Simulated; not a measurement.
## Meshes and cutoff for the phonons of RbCl (Fm-3m)

How do the frequencies of RbCl (Fm-3m) move with q mesh, k mesh and cutoff?

Main program and level: unnamed code; DFT PBE, scalar-relativistic, plane waves, PAW.

The database entry behind the starting cell differs from later determinations by our own check (about 0.5 % short), so it need not match the best structure at ambient conditions.

**1. The structure**

The structure is cubic, space group Fm-3m (No. 225). Conventional cell: a = 6.698 Å, b = 6.698 Å, c = 6.698 Å, α = 90.00°, β = 90.00°, γ = 90.00°. Rb has 6 Cl at 3.35 Å nearest. Cl has 6 Rb at 3.35 Å nearest. Farther neighbours and most contacts between anions are not listed.

**2. Tight relaxation**

Phonons need a cell at rest on their own settings, so the relaxation is repeated with tight tolerances on forces and stress, using the mesh and the filling of the phonon run that follows.

Contents of input.yaml:

```yaml
crystal:
  lattice:
    - [0.0, 3.349126005, 3.349126005]
    - [3.349126005, 0.0, 3.349126005]
    - [3.349126005, 3.349126005, 0.0]
  atoms:
    - { symbol: Rb, position: [0.0, 0.0, 0.0] }
    - { symbol: Cl, position: [0.5, 0.5, 0.5] }
kpoints:
  mp_grid: { grid: [8, 8, 8] }
hamiltonian:
  xc: pbe
scf:
  occupations: { method: fixed }
output:
  forces: true
  stress: true
  eigenvalues: true
relax:
  adjacent_minimum: "off"
  f_tol: 0.001
  max_steps: 60
  cell: { stress_tol: 0.01 }
```

Command:

```bash
$ dft run input.yaml --threads 4 --pin off --max-ram 7168MiB --backend cpu --events-out ev --progress --plain --runs-dir out
```

Numbers of over 12 decimals in the logs are rounded to 6 here.

What it wrote:

```text
Engine: dft, aarch64-unknown-linux-gnu
Pseudopotentials: kind: paw
Pseudopotential: Rb, paw, valence charge 9, recommended cutoff 420 eV (normal), Rb.paw
Pseudopotential: Cl, paw, valence charge 7, recommended cutoff 420 eV (normal), Cl.paw
Functional definition: PBE
  parameter kappa = 0.804
  parameter beta = 0.066725
  exchange = pbe_x(kappa = kappa, mu = beta*pi^2/3)
[...]
--- Relaxed structure (1 steps of the walk, 1 accepted, 1 SCFs on fresh bases) ---
  F+E_penalty+E_count = -4350.76509983 eV   max|allowed force component| = 6.574e-30 eV/Å   (the final SCF, on the basis selected at the relaxed cell)
  cell:  # Å, volume = 75.1319 Å³
    - [0.0, 3.349126005, 3.349126005]
    - [3.349126005, 0.0, 3.349126005]
    - [3.349126005, 3.349126005, 0.0]
  atoms:
    - { symbol: Rb, position: [0.0, 0.0, 0.0] }
    - { symbol: Cl, position: [0.5, 0.5, 0.5] }
[key lines of the parts left out:]
SCF converged after 7 iterations
Free energy (F): -4350.765100 eV
Fermi energy:    0.664043 eV
P = ⅓ Tr σ = 0.0052 GPa (0.052 kbar)
```

It took 1.1 s on 4 threads of Arm Neoverse V2, shared host; peak memory 0.33 GiB.

Little changed from the start: no atom moved by 0.005 Å and no cell edge by 0.1 %.

Numbers from this step:

```yaml
pressure: 0.005207 GPa
gap_on_the_k_mesh: 4.835 eV
volume_per_atom: 37.57 Å³
direct_gap_on_mesh: 4.835 eV
```

The forces vanish by symmetry and the pressure is 0.005 GPa, within the tolerances set. The cell now holds 37.57 Å³/atom.

**3. Response at finite wavevector**

Stability and thermal properties need the whole zone. Linear response on a 4×4×4 q mesh gives force constants as far as a supercell of that size would, and the tensors from the zone-centre run are typed in so that the long-range dipole term is interpolated apart.

input.yaml, the sections that differ from step 2:

```yaml
output:
  eigenvalues: true
phonons:
  method: dfpt
  qmesh: [4, 4, 4]
  temperatures: { t_max: 1000, t_step: 50 }
  qpath:
    path:
      - [[0.0, 0.0, 0.0], [0.5, 0.0, 0.5], [0.625, 0.25, 0.625]]
      - [[0.375, 0.375, 0.75], [0.0, 0.0, 0.0], [0.5, 0.5, 0.5], [0.5, 0.25, 0.75], [0.5, 0.0, 0.5]]
    npoints: 10
  non_analytic_term:
    high_frequency_dielectric_tensor: [[2.28, 0.0, 0.0], [0.0, 2.28, 0.0], [0.0, 0.0, 2.28]]
    born_effective_charges:
      - { species: Rb, tensor: [[1.1661, 0.0, 0.0], [0.0, 1.1661, 0.0], [0.0, 0.0, 1.1661]] }
      - { species: Cl, tensor: [[-1.1661, 0.0, 0.0], [0.0, -1.1661, 0.0], [0.0, 0.0, -1.1661]] }
    source: "zone-centre run at this cell"
# crystal, kpoints, hamiltonian, scf: as in step 2
# relax: removed
```

What it wrote:

```text
[...]
Crystal: 2 atoms, lattice volume = 75.132 Å³
Basis set: ecut = 420 eV, 1459 PW (Γ), exchange–correlation on 64×64×64 points (8 copies of the dense FFT grid, shifted against one another)
Bands: 12, of which v1, the nominal top of the filled ones, is band 8 counted from 1 (7 counted from 0)
Symmetry: 48 space group operations
k-points: 29 of 512
[...]
SCF iter   1: F=—  HF=-4350.764853 eV  |F-HF|=—  |Δ(HF+E_count)|=         —  Δρ=1.51e-4  dr2=2.41e-5  ethr=1.77e-3  ⟨swp⟩=6.0  Hψ=1986  notcnv=0  defer=54
[...]
SCF iter   8: F=-4350.765100 eV  HF=-4350.765100 eV  |F-HF|=9.09e-13  |Δ(HF+E_count)|=  1.52e-10  Δρ=9.42e-8  dr2=4.73e-12  ethr=1.00e-12  ⟨swp⟩=9.8  Hψ=2276  notcnv=0
SCF 1 converged in 8 iterations: F = -4350.765100 eV  dr2 = 4.73e-12
[...]
NSCF: frozen V_eff on 29 k-points
[...]
DFPT response loops at q = (0, 0, 0) (fractional): preconditioner auto → none (the input reference at scf.mixing.eps_inf says where Resta's filter doesn't serve); β = 0.50; Broyden in place of MSR1
[...]
SCF converged after 8 iterations
Free energy (F): -4350.765100 eV
[...]
Internal energy: -4350.765100 eV  (E = F + TS)
E sigma→0 (E₀):  -4350.765100 eV
Fermi energy:    0.664041 eV
[...]
--- Band table (eV; the first three rows and the last of 29) ---
  k-point 0: bands = [... 4 lower, -7.4343, 0.6640, 0.6640, 0.6640, 5.4995, 8.6089, 8.6089, 8.6089]
  k-point 1: bands = [... 4 lower, -7.4320, 0.5239, 0.6185, 0.6185, 5.8422, 8.4891, 8.7930, 8.7930]
  k-point 2: bands = [... 4 lower, -7.4266, 0.2288, 0.5124, 0.5124, 6.7023, 8.3629, 9.3233, 9.3233]
  k-point 28: bands = [... 4 lower, -7.4277, 0.2702, 0.4280, 0.4280, 8.2500, 8.2500, 9.7326, 9.7864]
--- Phonons (Γ-DFPT): 2 representative perturbations + reference (Σ response iterations 6) ---
  ASR residual: 2.063e-4 → 0.000e0 eV/Å²; symmetrization residual: 2.409e-6 eV/Å²
  ASR residual per site (eV/Å²): 2.06e-4 3.41e-5
  Γ frequencies (cm⁻¹): 0.00 0.00 0.00 101.68 101.68 101.68
--- Phonons (arbitrary-q DFPT): 8 irreducible q on the 4×4×4 mesh ---
  q = [0.0000, 0.0000, 0.0000] (star 1, of the zone-centre solve; hermiticity 5.06e-6, symmetrization 2.52e-13): -0.00 -0.00 0.00 101.68 101.68 101.68
  q = [0.0000, 0.0000, 0.2500] (star 8, 2 solved perturbations on 288 of 512 k-point pairs; hermiticity 2.85e-6, symmetrization 1.51e-8): 39.56 39.56 58.55 99.26 99.26 151.89
[...]
q = [0.0000, 0.2500, 0.2500] (star 6, 4 solved perturbations in 528 linear systems a pass and spin channel, the states on 164 of 512 k-point pairs; hermiticity 2.56e-6, symmetrization 9.04e-8): 30.57 30.57 71.16 103.97 103.97 135.15
[...]
sum rule: each row above includes the acoustic sum rule's correction from the zone centre's row sums; it moved no ω² by more than (0.81 cm⁻¹)²
  mesh force constants: q→R imaginary residual 4.04e-18; ASR residual 2.063e-4 → 0.000e0 eV/Å²; symmetrization residual 1.554e-15 eV/Å²
  interpolated dispersion: 63 rows × 6 modes
  density of states and harmonic sums: on the 16×16×16 q-mesh, interpolated from the force constants of a 4×4×4 supercell (with the dipole–dipole term of supplied tensors)
  largest difference from the sums on the solved wave vectors: F 1.46e-2 eV, S 1.86e-5 and C_V 3.97e-6 eV/K
  zero-point energy: 0.031556 eV/cell   skipped modes (ω ≤ 0): 3   left out of the sums: 1.22e-4 of the cell's modes: C_V's classical limit lies that fraction below 3 k_B per atom; for a crystal, a wire or a layer, F and S can be off by more, and a phonons.interpolated_qmesh denser along its periods is the remedy for the sampling
```

Run time: 72 s. Hardware: 4 threads; peak memory 1.1 GiB.

Numbers from this step:

```
sum-rule residual before enforcement                    : 2.06e-4 eV/Å²
lowest frequency on the path                            : 0 cm⁻¹
point group                                             : m-3m
highest frequency on the path or at a solved wavevector : 161 cm⁻¹
mean frequency                                          : 84.9 cm⁻¹
Debye temperature (second moment)                       : 168 K
logarithmic mean frequency                              : 78.6 cm⁻¹
highest optical mode at the zone centre (no LO-TO term) : 101.7 cm⁻¹
lowest optical zone-centre mode                         : 101.7 cm⁻¹
lowest mode on the q mesh (acoustic modes at Γ apart)   : 30.57 cm⁻¹
zero-point energy per atom                              : 15.78 meV
heat capacity at 300 K                                  : 24.56 J/(mol atoms K)
vibrational entropy at 300 K                            : 49.48 J/(mol atoms K)
```

Frequencies (cm⁻¹) solved at each irreducible wavevector; negative means imaginary. Frequencies by wavevector, by row:

```tsv
q in reciprocal lattice units	star	mode 1	mode 2	mode 3	mode 4	mode 5	mode 6
0 0 0	1	0	0	0	101.7	101.7	101.7
0 0 0.25	8	39.6	39.6	58.5	99.3	99.3	151.9
0 0 -0.5	4	58.5	58.5	93.9	95.1	95.1	135.3
0 0.25 0.25	6	30.6	30.6	71.2	104	104	135.2
0 0.25 -0.5	24	49.9	61.3	76.7	101.3	104.9	124.2
0 0.25 -0.25	12	49.4	58.3	80.2	95	107.5	131.1
0 -0.5 -0.5	3	42.1	42.1	73.6	106	106	116.1
0.25 -0.5 -0.25	6	61.4	61.4	68.1	106.6	110.9	110.9
```

Interpolated from a 4×4×4 q mesh, with the LO-TO term (at Γ the limit along the path; where Γ stands inside the path, tables give the limit on arrival). The phonon branches at the labelled points (cm⁻¹):

```tsv
point	branch 1	branch 2	branch 3	branch 4	branch 5	branch 6
Γ	0	0	0	102	102	161
halfway	31	31	71	104	104	135
X	42	42	74	106	106	116
halfway	45	51	72	105	109	115
U	52	68	68	102	113	114
jump to K	52	68	68	102	113	114
halfway	38	51	68	96	106	143
Γ	0	0	0	102	102	161
halfway	40	40	58	99	99	152
L	58	58	94	95	95	135
halfway	58	61	82	99	104	126
W	61	61	68	107	111	111
halfway	49	56	71	107	108	114
X	42	42	74	106	106	116
```

The phonon branches as a text plot (rows in cm⁻¹):

```
    158 |***                        ********
    151 |   *                    ***        **
    144 |    **                 *             *
    138 |      *               *               ****
    131 |                    **                    ***
    124 |       *           *                         **
    117 |        ******** **                            *     ***
    111 |              ********                         ******
    104 |******************    ************          ************
     97 |                  **********      *************
     91 |                                       *****
     84 |                   ***                *     **
     77 |       *****      *   *              *        **
     70 |      *     ******     *            *           ********
     64 |    **          * *                          *******
     57 |               *  ***** *          *  **********  ***
     50 |   *          ****  ** *          *  *              **
     44 |           ****       * ***         *                ***
     37 |       ****            *         * *
     30 |  *   *                 ****      *
     23 |   ***                   ***    **
     17 | **                        **   *
     10 | *                          *  *
      3 |*                            **
         Γ           X  U|K            Γ         L        W     X
```

Symmetry leaves 8 wavevectors to solve. The lowest mode among them, the acoustic zeros apart, lies at q = (0, 0.25, 0.25) and is real, 30.6 cm⁻¹.

**4. Another q mesh, q mesh 2×2×2**

The q mesh is changed to 2×2×2, to see how far the force constants must reach.

input.yaml: that of step 3 with these lines changed.

```diff
@@ -18,3 +18,3 @@
   method: dfpt
-  qmesh: [4, 4, 4]
+  qmesh: [2, 2, 2]
   temperatures: { t_max: 1000, t_step: 50 }
```

What it wrote:

```text
[...]
Crystal: 2 atoms, lattice volume = 75.132 Å³
Basis set: ecut = 420 eV, 1459 PW (Γ), exchange–correlation on 64×64×64 points (8 copies of the dense FFT grid, shifted against one another)
Bands: 12, of which v1, the nominal top of the filled ones, is band 8 counted from 1 (7 counted from 0)
Symmetry: 48 space group operations
k-points: 29 of 512
[...]
SCF iter   1: F=—  HF=-4350.764853 eV  |F-HF|=—  |Δ(HF+E_count)|=         —  Δρ=1.51e-4  dr2=2.41e-5  ethr=1.77e-3  ⟨swp⟩=6.0  Hψ=1986  notcnv=0  defer=54
[...]
SCF iter   8: F=-4350.765100 eV  HF=-4350.765100 eV  |F-HF|=9.09e-13  |Δ(HF+E_count)|=  1.52e-10  Δρ=9.42e-8  dr2=4.73e-12  ethr=1.00e-12  ⟨swp⟩=9.8  Hψ=2276  notcnv=0
SCF 1 converged in 8 iterations: F = -4350.765100 eV  dr2 = 4.73e-12
[...]
SCF converged after 8 iterations
Free energy (F): -4350.765100 eV
[...]
Internal energy: -4350.765100 eV  (E = F + TS)
E sigma→0 (E₀):  -4350.765100 eV
Fermi energy:    0.664041 eV
[...]
--- Band table (eV; the first three rows and the last of 29) ---
  k-point 0: bands = [... 4 lower, -7.4343, 0.6640, 0.6640, 0.6640, 5.4995, 8.6089, 8.6089, 8.6089]
  k-point 1: bands = [... 4 lower, -7.4320, 0.5239, 0.6185, 0.6185, 5.8422, 8.4891, 8.7930, 8.7930]
  k-point 2: bands = [... 4 lower, -7.4266, 0.2288, 0.5124, 0.5124, 6.7023, 8.3629, 9.3233, 9.3233]
  k-point 28: bands = [... 4 lower, -7.4277, 0.2702, 0.4280, 0.4280, 8.2500, 8.2500, 9.7326, 9.7864]
[...]
ASR residual: 2.063e-4 → 0.000e0 eV/Å²; symmetrization residual: 2.409e-6 eV/Å²
  ASR residual per site (eV/Å²): 2.06e-4 3.41e-5
  Γ frequencies (cm⁻¹): 0.00 0.00 0.00 101.68 101.68 101.68
--- Phonons (arbitrary-q DFPT): 3 irreducible q on the 2×2×2 mesh ---
[...]
interpolated dispersion: 63 rows × 6 modes
[...]
```

Elapsed: 13 s, on 4 threads; peak memory 0.59 GiB; 49 s of CPU time.

Numbers from this step:

```yaml
mean_frequency: 84.8 cm⁻¹
debye_temperature_second_moment: 167 K
logarithmic_mean_frequency: 78.7 cm⁻¹
lowest_mode_on_the_q_mesh_acoustic_modes_at_gamma_apart: 42.15 cm⁻¹
zero_point_energy_per_atom: 15.77 meV
vibrational_entropy_at_300_k: 49.42 J/(mol atoms K)
```

Frequencies (cm⁻¹) solved at each irreducible wavevector; negative means imaginary. Frequencies by wavevector, by row:

```tsv
q in reciprocal lattice units	star	mode 1	mode 2	mode 3	mode 4	mode 5	mode 6
0 0 0	1	0	0	0	101.7	101.7	101.7
0 0 -0.5	4	58.5	58.5	93.9	95.1	95.1	135.3
0 -0.5 -0.5	3	42.1	42.1	73.6	106	106	116.1
```

Interpolated from a 2×2×2 q mesh, with the LO-TO term (at Γ the limit along the path; where Γ stands inside the path, tables give the limit on arrival). The phonon branches at the labelled points (cm⁻¹):

```tsv
point	branch 1	branch 2	branch 3	branch 4	branch 5	branch 6
Γ	0	0	0	102	102	161
halfway	34	34	70	106	106	135
X	42	42	74	106	106	116
halfway	44	51	72	105	107	116
U	49	67	68	101	111	115
jump to K	49	67	68	101	111	115
halfway	41	51	69	93	108	142
Γ	0	0	0	102	102	161
halfway	41	41	60	99	99	152
L	58	58	94	95	95	135
halfway	56	60	83	98	105	124
W	61	61	66	100	112	112
halfway	49	54	70	104	108	115
X	42	42	74	106	106	116
```

The phonon branches as a text plot (rows in cm⁻¹):

```
    158 |***                        ********
    151 |   *                    ***        **
    144 |    **                 *             *
    138 |      *               *               ****
    131 |                                          ***
    124 |       *            **                       *
    117 |        ************                          **   *****
    111 |               *********                      ********
    104 |******************      *********           **     *****
     97 |                  **    ****     ******************
     91 |                    ****               *****
     84 |                   ***                *     **
     77 |       *****      *   *              *        **
     70 |      *     ******     *            *           *  *****
     64 |                * *                            *****
     57 |    **         *   **** *          *  *********** * *
     50 |   *          * *** ****          *  *             ***
     44 |         *******       ****        **                ***
     37 |      ***               ***      **
     30 |  * **                     *
     23 |   *                     ***    **
     17 | **                        **   *
     10 | *                          *  *
      3 |*                            **
         Γ           X  U|K            Γ         L        W     X
```

The mean frequency is 84.8 cm⁻¹, -0.1 cm⁻¹ against the base run.

On this path the spectrum ends at 161 cm⁻¹ (at Γ). No branch goes imaginary on this path.

**5. Another q mesh, k-mesh 9×9×9, q mesh 3×3×3**

The q mesh is changed to 3×3×3, to see how far the force constants must reach; the k mesh is 9×9×9, against 8×8×8 in the base run, so that the q mesh divides it.

input.yaml: that of step 4 with these lines changed.

```diff
@@ -9,3 +9,3 @@
 kpoints:
-  mp_grid: { grid: [8, 8, 8] }
+  mp_grid: { grid: [9, 9, 9] }
 hamiltonian:
@@ -18,3 +18,3 @@
   method: dfpt
-  qmesh: [2, 2, 2]
+  qmesh: [3, 3, 3]
   temperatures: { t_max: 1000, t_step: 50 }
```

What it wrote:

```text
[...]
Crystal: 2 atoms, lattice volume = 75.132 Å³
Basis set: ecut = 420 eV, 1459 PW (Γ), exchange–correlation on 64×64×64 points (8 copies of the dense FFT grid, shifted against one another)
Bands: 12, of which v1, the nominal top of the filled ones, is band 8 counted from 1 (7 counted from 0)
Symmetry: 48 space group operations
k-points: 35 of 729
[...]
k-point 34: bands = [... 4 lower, -7.4303, 0.2517, 0.4060, 0.4499, 8.0178, 8.4716, 9.6135, 10.0516]
[...]
ASR residual: 8.821e-5 → 0.000e0 eV/Å²; symmetrization residual: 1.019e-6 eV/Å²
  ASR residual per site (eV/Å²): 2.44e-5 8.82e-5
  Γ frequencies (cm⁻¹): 0.00 0.00 0.00 101.68 101.68 101.68
--- Phonons (arbitrary-q DFPT): 4 irreducible q on the 3×3×3 mesh ---
[...]
interpolated dispersion: 63 rows × 6 modes
[...]
[key lines of the parts left out:]
SCF converged after 7 iterations
Free energy (F): -4350.765100 eV
Fermi energy:    0.664044 eV
```

The job ended after 44 s (4 threads; peak memory 0.97 GiB; 2.8 min of CPU time).

The mean frequency is 84.8 cm⁻¹, -0.1 cm⁻¹ against the base run, whose k mesh differs too.

**6. Another q mesh, k-mesh 12×12×12, q mesh 6×6×6**

The q mesh is changed to 6×6×6, to see how far the force constants must reach; the k mesh is 12×12×12, against 8×8×8 in the base run, so that the q mesh divides it.

input.yaml: that of step 5 with these lines changed.

```diff
@@ -9,3 +9,3 @@
 kpoints:
-  mp_grid: { grid: [9, 9, 9] }
+  mp_grid: { grid: [12, 12, 12] }
 hamiltonian:
@@ -18,3 +18,3 @@
   method: dfpt
-  qmesh: [3, 3, 3]
+  qmesh: [6, 6, 6]
   temperatures: { t_max: 1000, t_step: 50 }
```

What it wrote:

```text
[...]
Crystal: 2 atoms, lattice volume = 75.132 Å³
Basis set: ecut = 420 eV, 1459 PW (Γ), exchange–correlation on 64×64×64 points (8 copies of the dense FFT grid, shifted against one another)
Bands: 12, of which v1, the nominal top of the filled ones, is band 8 counted from 1 (7 counted from 0)
Symmetry: 48 space group operations
k-points: 72 of 1728
[...]
k-point 71: bands = [... 4 lower, -7.4277, 0.2702, 0.4280, 0.4280, 8.2501, 8.2501, 9.7326, 9.7864]
[...]
ASR residual: 2.993e-4 → 0.000e0 eV/Å²; symmetrization residual: 2.184e-6 eV/Å²
  ASR residual per site (eV/Å²): 2.99e-4 9.20e-5
  Γ frequencies (cm⁻¹): 0.00 0.00 0.00 101.68 101.68 101.68
--- Phonons (arbitrary-q DFPT): 16 irreducible q on the 6×6×6 mesh ---
[...]
interpolated dispersion: 63 rows × 6 modes
[...]
[key lines of the parts left out:]
SCF converged after 7 iterations
Free energy (F): -4350.765100 eV
Fermi energy:    0.664043 eV
```

It took 12 min on 4 threads; peak memory 2.9 GiB.

Frequencies (cm⁻¹) solved at each irreducible wavevector; negative means imaginary. Frequencies by wavevector, by row:

```tsv
q in reciprocal lattice units	star	mode 1	mode 2	mode 3	mode 4	mode 5	mode 6
0 0 0	1	0	0	0	101.7	101.7	101.7
0 0 0.1667	8	27.6	27.6	39.9	100.6	100.6	156.9
0 0 0.3333	8	49.4	49.4	75.3	97.5	97.5	145.4
0 0 -0.5	4	58.5	58.5	93.9	95.1	95.1	135.3
0 0.1667 0.1667	6	21.9	21.9	52.8	102.9	102.9	148.4
0 0.1667 0.3333	24	38.3	44.5	72.4	100.6	102.3	138.8
0 0.1667 -0.5	24	54	61.3	83.9	98.5	100.8	130.2
0 0.1667 -0.3333	24	52.1	58.4	83.1	95	103.9	133.2
0 0.1667 -0.1667	12	33.4	46.6	62.9	97	104.3	146.6
0 0.3333 0.3333	6	37	37	79.6	105	105	122.7
0 0.3333 -0.5	24	46	54.7	74.2	103.8	107.6	118.3
0 0.3333 -0.3333	12	55.9	62.5	77.3	98.8	111.3	118.1
0 -0.5 -0.5	3	42.1	42.1	73.6	106	106	116.1
0.1667 0.3333 -0.5	24	47.7	56.5	77.3	100	107.1	125.7
0.1667 0.3333 -0.3333	24	58.4	61.1	76.5	101.1	107.7	119.7
0.1667 -0.5 -0.3333	12	53.1	62	68.1	107	108.4	113.5
```

The mean frequency is 84.8 cm⁻¹, -0.1 cm⁻¹ against the base run, whose k mesh differs too.

(Part 1 of 3 ends here.)

[Logs are printed without paths, hosts, clocks, repeated set-up lines and the standing remarks that a program may print on its own settings, such as how far it seeks lower states.]

[Hosts, paths, dates, database ids (printed as entryN), source tags and the programs' standing remarks are cut or masked in the printed files.]
